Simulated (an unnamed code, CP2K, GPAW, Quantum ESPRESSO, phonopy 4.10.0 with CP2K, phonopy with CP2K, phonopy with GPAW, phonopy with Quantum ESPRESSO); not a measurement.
# C (P6_3/mmc once relaxed): zone-centre modes from displaced atoms, part 2 of 2

Wanted: relaxed cell and Γ modes of C (P6_3/mmc once relaxed), from more than one program.

Quantum ESPRESSO 7.5; DFT LDA, plane waves, GBRV ultrasoft pseudopotentials (first level; the others are named where they enter).

So far, highest optical zone-centre mode (no LO-TO term) (cm⁻¹): step 5 (force constants by phonopy, Quantum ESPRESSO LDA (own cell)) 1603; step 8 (force constants by phonopy, GPAW LDA (own cell)) 1609; step 12 (from forces to phonons, CP2K LDA DZVP-MOLOPT-SR-GTH (own cell)) 1611.

The database entry behind the starting cell differs from later determinations by our own check (an axis about 1.2 % long against later determinations), so it need not match the best structure at ambient conditions.

## 13. Side by side: Quantum ESPRESSO LDA GBRV ultrasoft 45 (own cell) and CP2K LDA DZVP-MOLOPT-SR-GTH 800 (own cell)

Modes are paired by rank here, not by symmetry.

Worked out from the results:

| Property | Result |
| --- | --- |
| root-mean-square difference | 8.32 cm⁻¹ |
| largest difference | 9.08 cm⁻¹ |

Mode numbers are those of the first run; the acoustic modes at Γ are left out. Frequencies side by side, by row:

```csv
q (reciprocal lattice),mode,Quantum ESPRESSO LDA GBRV ultrasoft 45 (own cell) (cm⁻¹),CP2K LDA DZVP-MOLOPT-SR-GTH 800 (own cell) (cm⁻¹)
0 0 0,4,43.08,51.41
0 0 0,5,43.08,51.41
0 0 0,6,113.5,122.6
0 0 0,7,886.8,878.2
0 0 0,8,892.1,883.9
0 0 0,9,1598,1606
0 0 0,10,1598,1606
0 0 0,11,1603,1611
0 0 0,12,1603,1611
```

The largest difference on the solved modes is 9.1 cm⁻¹, 0.57 % of the first level's highest frequency, between 114 and 123 cm⁻¹ as paired by rank.

## 14. Displaced cells, CP2K GFN1-xTB

Extended tight binding keeps a minimal basis and fitted matrix elements, to save cost against DFT; its parameters were fitted to molecules.

This step: GFN1-xTB tight binding, periodic (CP2K 2026.2).

forces.py

```python
import os
import numpy as np
from ase.io import read, write
from ase.calculators.cp2k import CP2K
from glob import glob

INP = '''&FORCE_EVAL
 &DFT
  &QS
   METHOD xTB
   EPS_DEFAULT 1E-12
   &XTB
    GFN_TYPE 1
    DO_EWALD T
    CHECK_ATOMIC_CHARGES F
   &END
  &END
  &POISSON
   &EWALD
    EWALD_TYPE SPME
    ALPHA 1.0
    GMAX 75
   &END
  &END
  &KPOINTS
   SCHEME MONKHORST-PACK 21 21 6
   GAMMA_CENTERED T
  &END
  &SCF
   EPS_SCF 1E-6
   SCF_GUESS ATOMIC
   ADDED_MOS 8
   &DIAGONALIZATION
   &END
   &MIXING
    METHOD BROYDEN_MIXING
    ALPHA 0.2
    NBUFFER 10
   &END
   &SMEAR
    METHOD FERMI_DIRAC
    ELECTRONIC_TEMPERATURE 1160
   &END
  &END
 &END
&END'''

def calculator(label):
    return CP2K(command='mpirun -n 4 cp2k.psmp -s', label=label, xc=None, basis_set=None, basis_set_file=None, potential_file=None,
                pseudo_potential=None, cutoff=None, max_scf=200, poisson_solver=None, stress_tensor=False, print_level='MEDIUM', inp=INP)

forces = []
for name in sorted(glob('POSCAR-*')):
    atoms = read(name, format='vasp')
    atoms.calc = calculator(name.replace('POSCAR', 'disp'))
    forces.append(atoms.get_forces())
    print(name, 'energy', round(atoms.get_potential_energy(), 6), 'eV  largest force', round(float(abs(forces[-1]).max()), 5), 'eV/A', flush=True)
    atoms.calc.close()
np.save('forces.npy', np.array(forces))
```

POSCAR

```
C 
 1.0000000000000000
     2.4442661368296856    0.0000000000000000    0.0000000000000000
    -1.2221330934148427    2.1167965536708016    0.0000000000000000
     0.0000000000000000    0.0000000000000000    6.6354404999999996
 C  
   4
Direct
  0.0000000000000000  0.0000000000000000  0.0025001000000001
  0.0000000000000000  0.0000000000000000  0.5025001000000001
  0.3333333333333333  0.6666666666666666  0.0025001000000001
  0.6666666666666666  0.3333333333333333  0.5025001000000001
```

displace.py

```python
import phonopy
from phonopy.interface.calculator import read_crystal_structure, write_supercells_with_displacements

cell, info = read_crystal_structure('POSCAR', interface_mode='vasp')
ph = phonopy.Phonopy(cell, supercell_matrix=[1, 1, 1], primitive_matrix='P')
ph.generate_displacements(distance=0.03)
write_supercells_with_displacements('vasp', ph.supercell, ph.supercells_with_displacements)
ph.save('phonopy_disp.yaml')
print(len(ph.supercells_with_displacements), 'displaced supercells of', len(ph.supercell), 'atoms')
```

Run with:

```sh
$ python displace.py
$ python forces.py
```

Worked out from the results:

```yaml
net_force_left_over_by_displaced_cell: 0, 0 eV/Å
```

The largest force component is 0.53 eV/Å.

## 15. Force constants by phonopy, CP2K GFN1-xTB

phonons.py

```python
import numpy as np
import phonopy

ph = phonopy.load('phonopy_disp.yaml', produce_fc=False, is_nac=False)
f = np.load('forces.npy')
ph.forces = f - f.mean(axis=1, keepdims=True)
ph.produce_force_constants()
ph.symmetrize_force_constants()
ph.run_qpoints([[0, 0, 0]])
print('THz', np.round(ph.qpoints.frequencies[0], 3))
ph.set_irreps([0, 0, 0], degeneracy_tolerance=0.05)
ph.show_irreps()
```

Run with:

```sh
$ python phonons.py
```

Worked out from the results:

| Item | Value |
| --- | --- |
| highest optical zone-centre mode (no LO-TO term) | 1524 cm⁻¹ |
| lowest optical zone-centre mode | 18.58 cm⁻¹ |

No LO-TO term; unit eigenvectors of the mass-weighted matrix. Modes at Γ:

```csv
mode,frequency (cm⁻¹)
1,0.0
2,0.0
3,0.0
4,18.6
5,18.6
6,99.0
7,760.3
8,762.9
9,1522.0
10,1522.0
11,1523.6
12,1523.6
```

The highest optical mode goes from 1603 cm⁻¹ in the first level to 1524 cm⁻¹ in the same cell, which was relaxed with LDA and not with GFN1-xTB.

## 16. Side by side: Quantum ESPRESSO LDA GBRV ultrasoft 45 (own cell) and CP2K GFN1-xTB

Numbers from this step:

| Quantity | Value |
| --- | --- |
| root-mean-square difference | 80.49 cm⁻¹ |
| largest difference | 129.3 cm⁻¹ |

Mode numbers are those of the first run; the acoustic modes at Γ are left out. Frequencies side by side, by row:

```csv
q (reciprocal lattice),mode,Quantum ESPRESSO LDA GBRV ultrasoft 45 (own cell) (cm⁻¹),CP2K GFN1-xTB (cm⁻¹)
0 0 0,4,43.08,18.58
0 0 0,5,43.08,18.58
0 0 0,6,113.5,99
0 0 0,7,886.8,760.3
0 0 0,8,892.1,762.9
0 0 0,9,1598,1522
0 0 0,10,1598,1522
0 0 0,11,1603,1524
0 0 0,12,1603,1524
```

The largest difference on the solved modes is 129.3 cm⁻¹, 8.1 % of the first level's highest frequency, between 892 and 763 cm⁻¹ as paired by rank.

## 17. All levels side by side

Results are set side by side.

Optical modes at the zone centre, no LO-TO term. Levels:

```csv
level,volume (Å³/atom),highest (cm⁻¹),median (cm⁻¹),lowest optical (cm⁻¹),imaginary modes
Quantum ESPRESSO LDA GBRV ultrasoft 45 (own cell),8.583,1603,892.1,43.1,0
GPAW LDA 650 (own cell),8.453,1609,887.3,46.5,0
CP2K LDA DZVP-MOLOPT-SR-GTH 800 (own cell),8.511,1612,883.9,51.4,0
CP2K GFN1-xTB,8.583,1524,762.9,18.6,0
```

The highest mode spans 1523.6 to 1611.5 cm⁻¹ over the rows.

## 18. Outcome

* space group after relaxation: P6_3/mmc
* highest and lowest optical mode, Quantum ESPRESSO LDA GBRV ultrasoft 45 (own cell): 1603 and 43 cm⁻¹
* highest and lowest optical mode, GPAW LDA 650 (own cell): 1609 and 46 cm⁻¹
* highest and lowest optical mode, CP2K LDA DZVP-MOLOPT-SR-GTH 800 (own cell): 1612 and 51 cm⁻¹
* highest and lowest optical mode, CP2K GFN1-xTB: 1524 and 19 cm⁻¹
* highest optical zone-centre mode (no LO-TO term) (first level): 1603 cm⁻¹

What this shows: With Quantum ESPRESSO LDA the optical modes of C (Graphite 2H) at the zone centre run from 43 to 1603 cm⁻¹, so it is stable at Γ. In the first level's cell, CP2K GFN1-xTB misses Quantum ESPRESSO LDA GBRV ultrasoft 45 by 5.0 % of its highest frequency (root mean square). Each in its own relaxed cell, GPAW LDA 650 misses Quantum ESPRESSO LDA GBRV ultrasoft 45 by 0.41 %, and CP2K LDA DZVP-MOLOPT-SR-GTH 800, the farthest, misses it by 0.52 % of its highest frequency (root mean square). Of the further levels GPAW LDA 650 (own cell) and CP2K LDA DZVP-MOLOPT-SR-GTH 800 (own cell) stand closest, 0.22 % apart by the same measure, nearer to each other than either is to the first. Where modes are paired by rank, a crossing of modes can hide larger changes than these shares show. No row of the table has an imaginary mode at the zone centre; other wavevectors were not solved. Fitted and semiempirical models are trusted only near the systems that they were fitted to. These are harmonic frequencies at zero temperature: anharmonic shifts and linewidths and thermal expansion are left out. In a metal the frequencies hang on the k mesh and the smearing, most of all near Kohn anomalies. The unnamed code's run uses PAW files made for PBE under another functional. The electrons are smeared by 0.0999611 and 0.1 eV in the forces, which acts like an electron temperature; in a metal or semimetal, modes can move by several per cent with it and with the k mesh.

[Host names and launcher messages were left out of these logs when they were recorded.]

[Logs are printed without paths, hosts, clocks, repeated set-up lines and the standing remarks that a program may print on its own settings, such as how far it seeks lower states.]

[Hosts, paths, dates, database ids (printed as entryN), source tags and the programs' standing remarks are cut or masked in the printed files.]
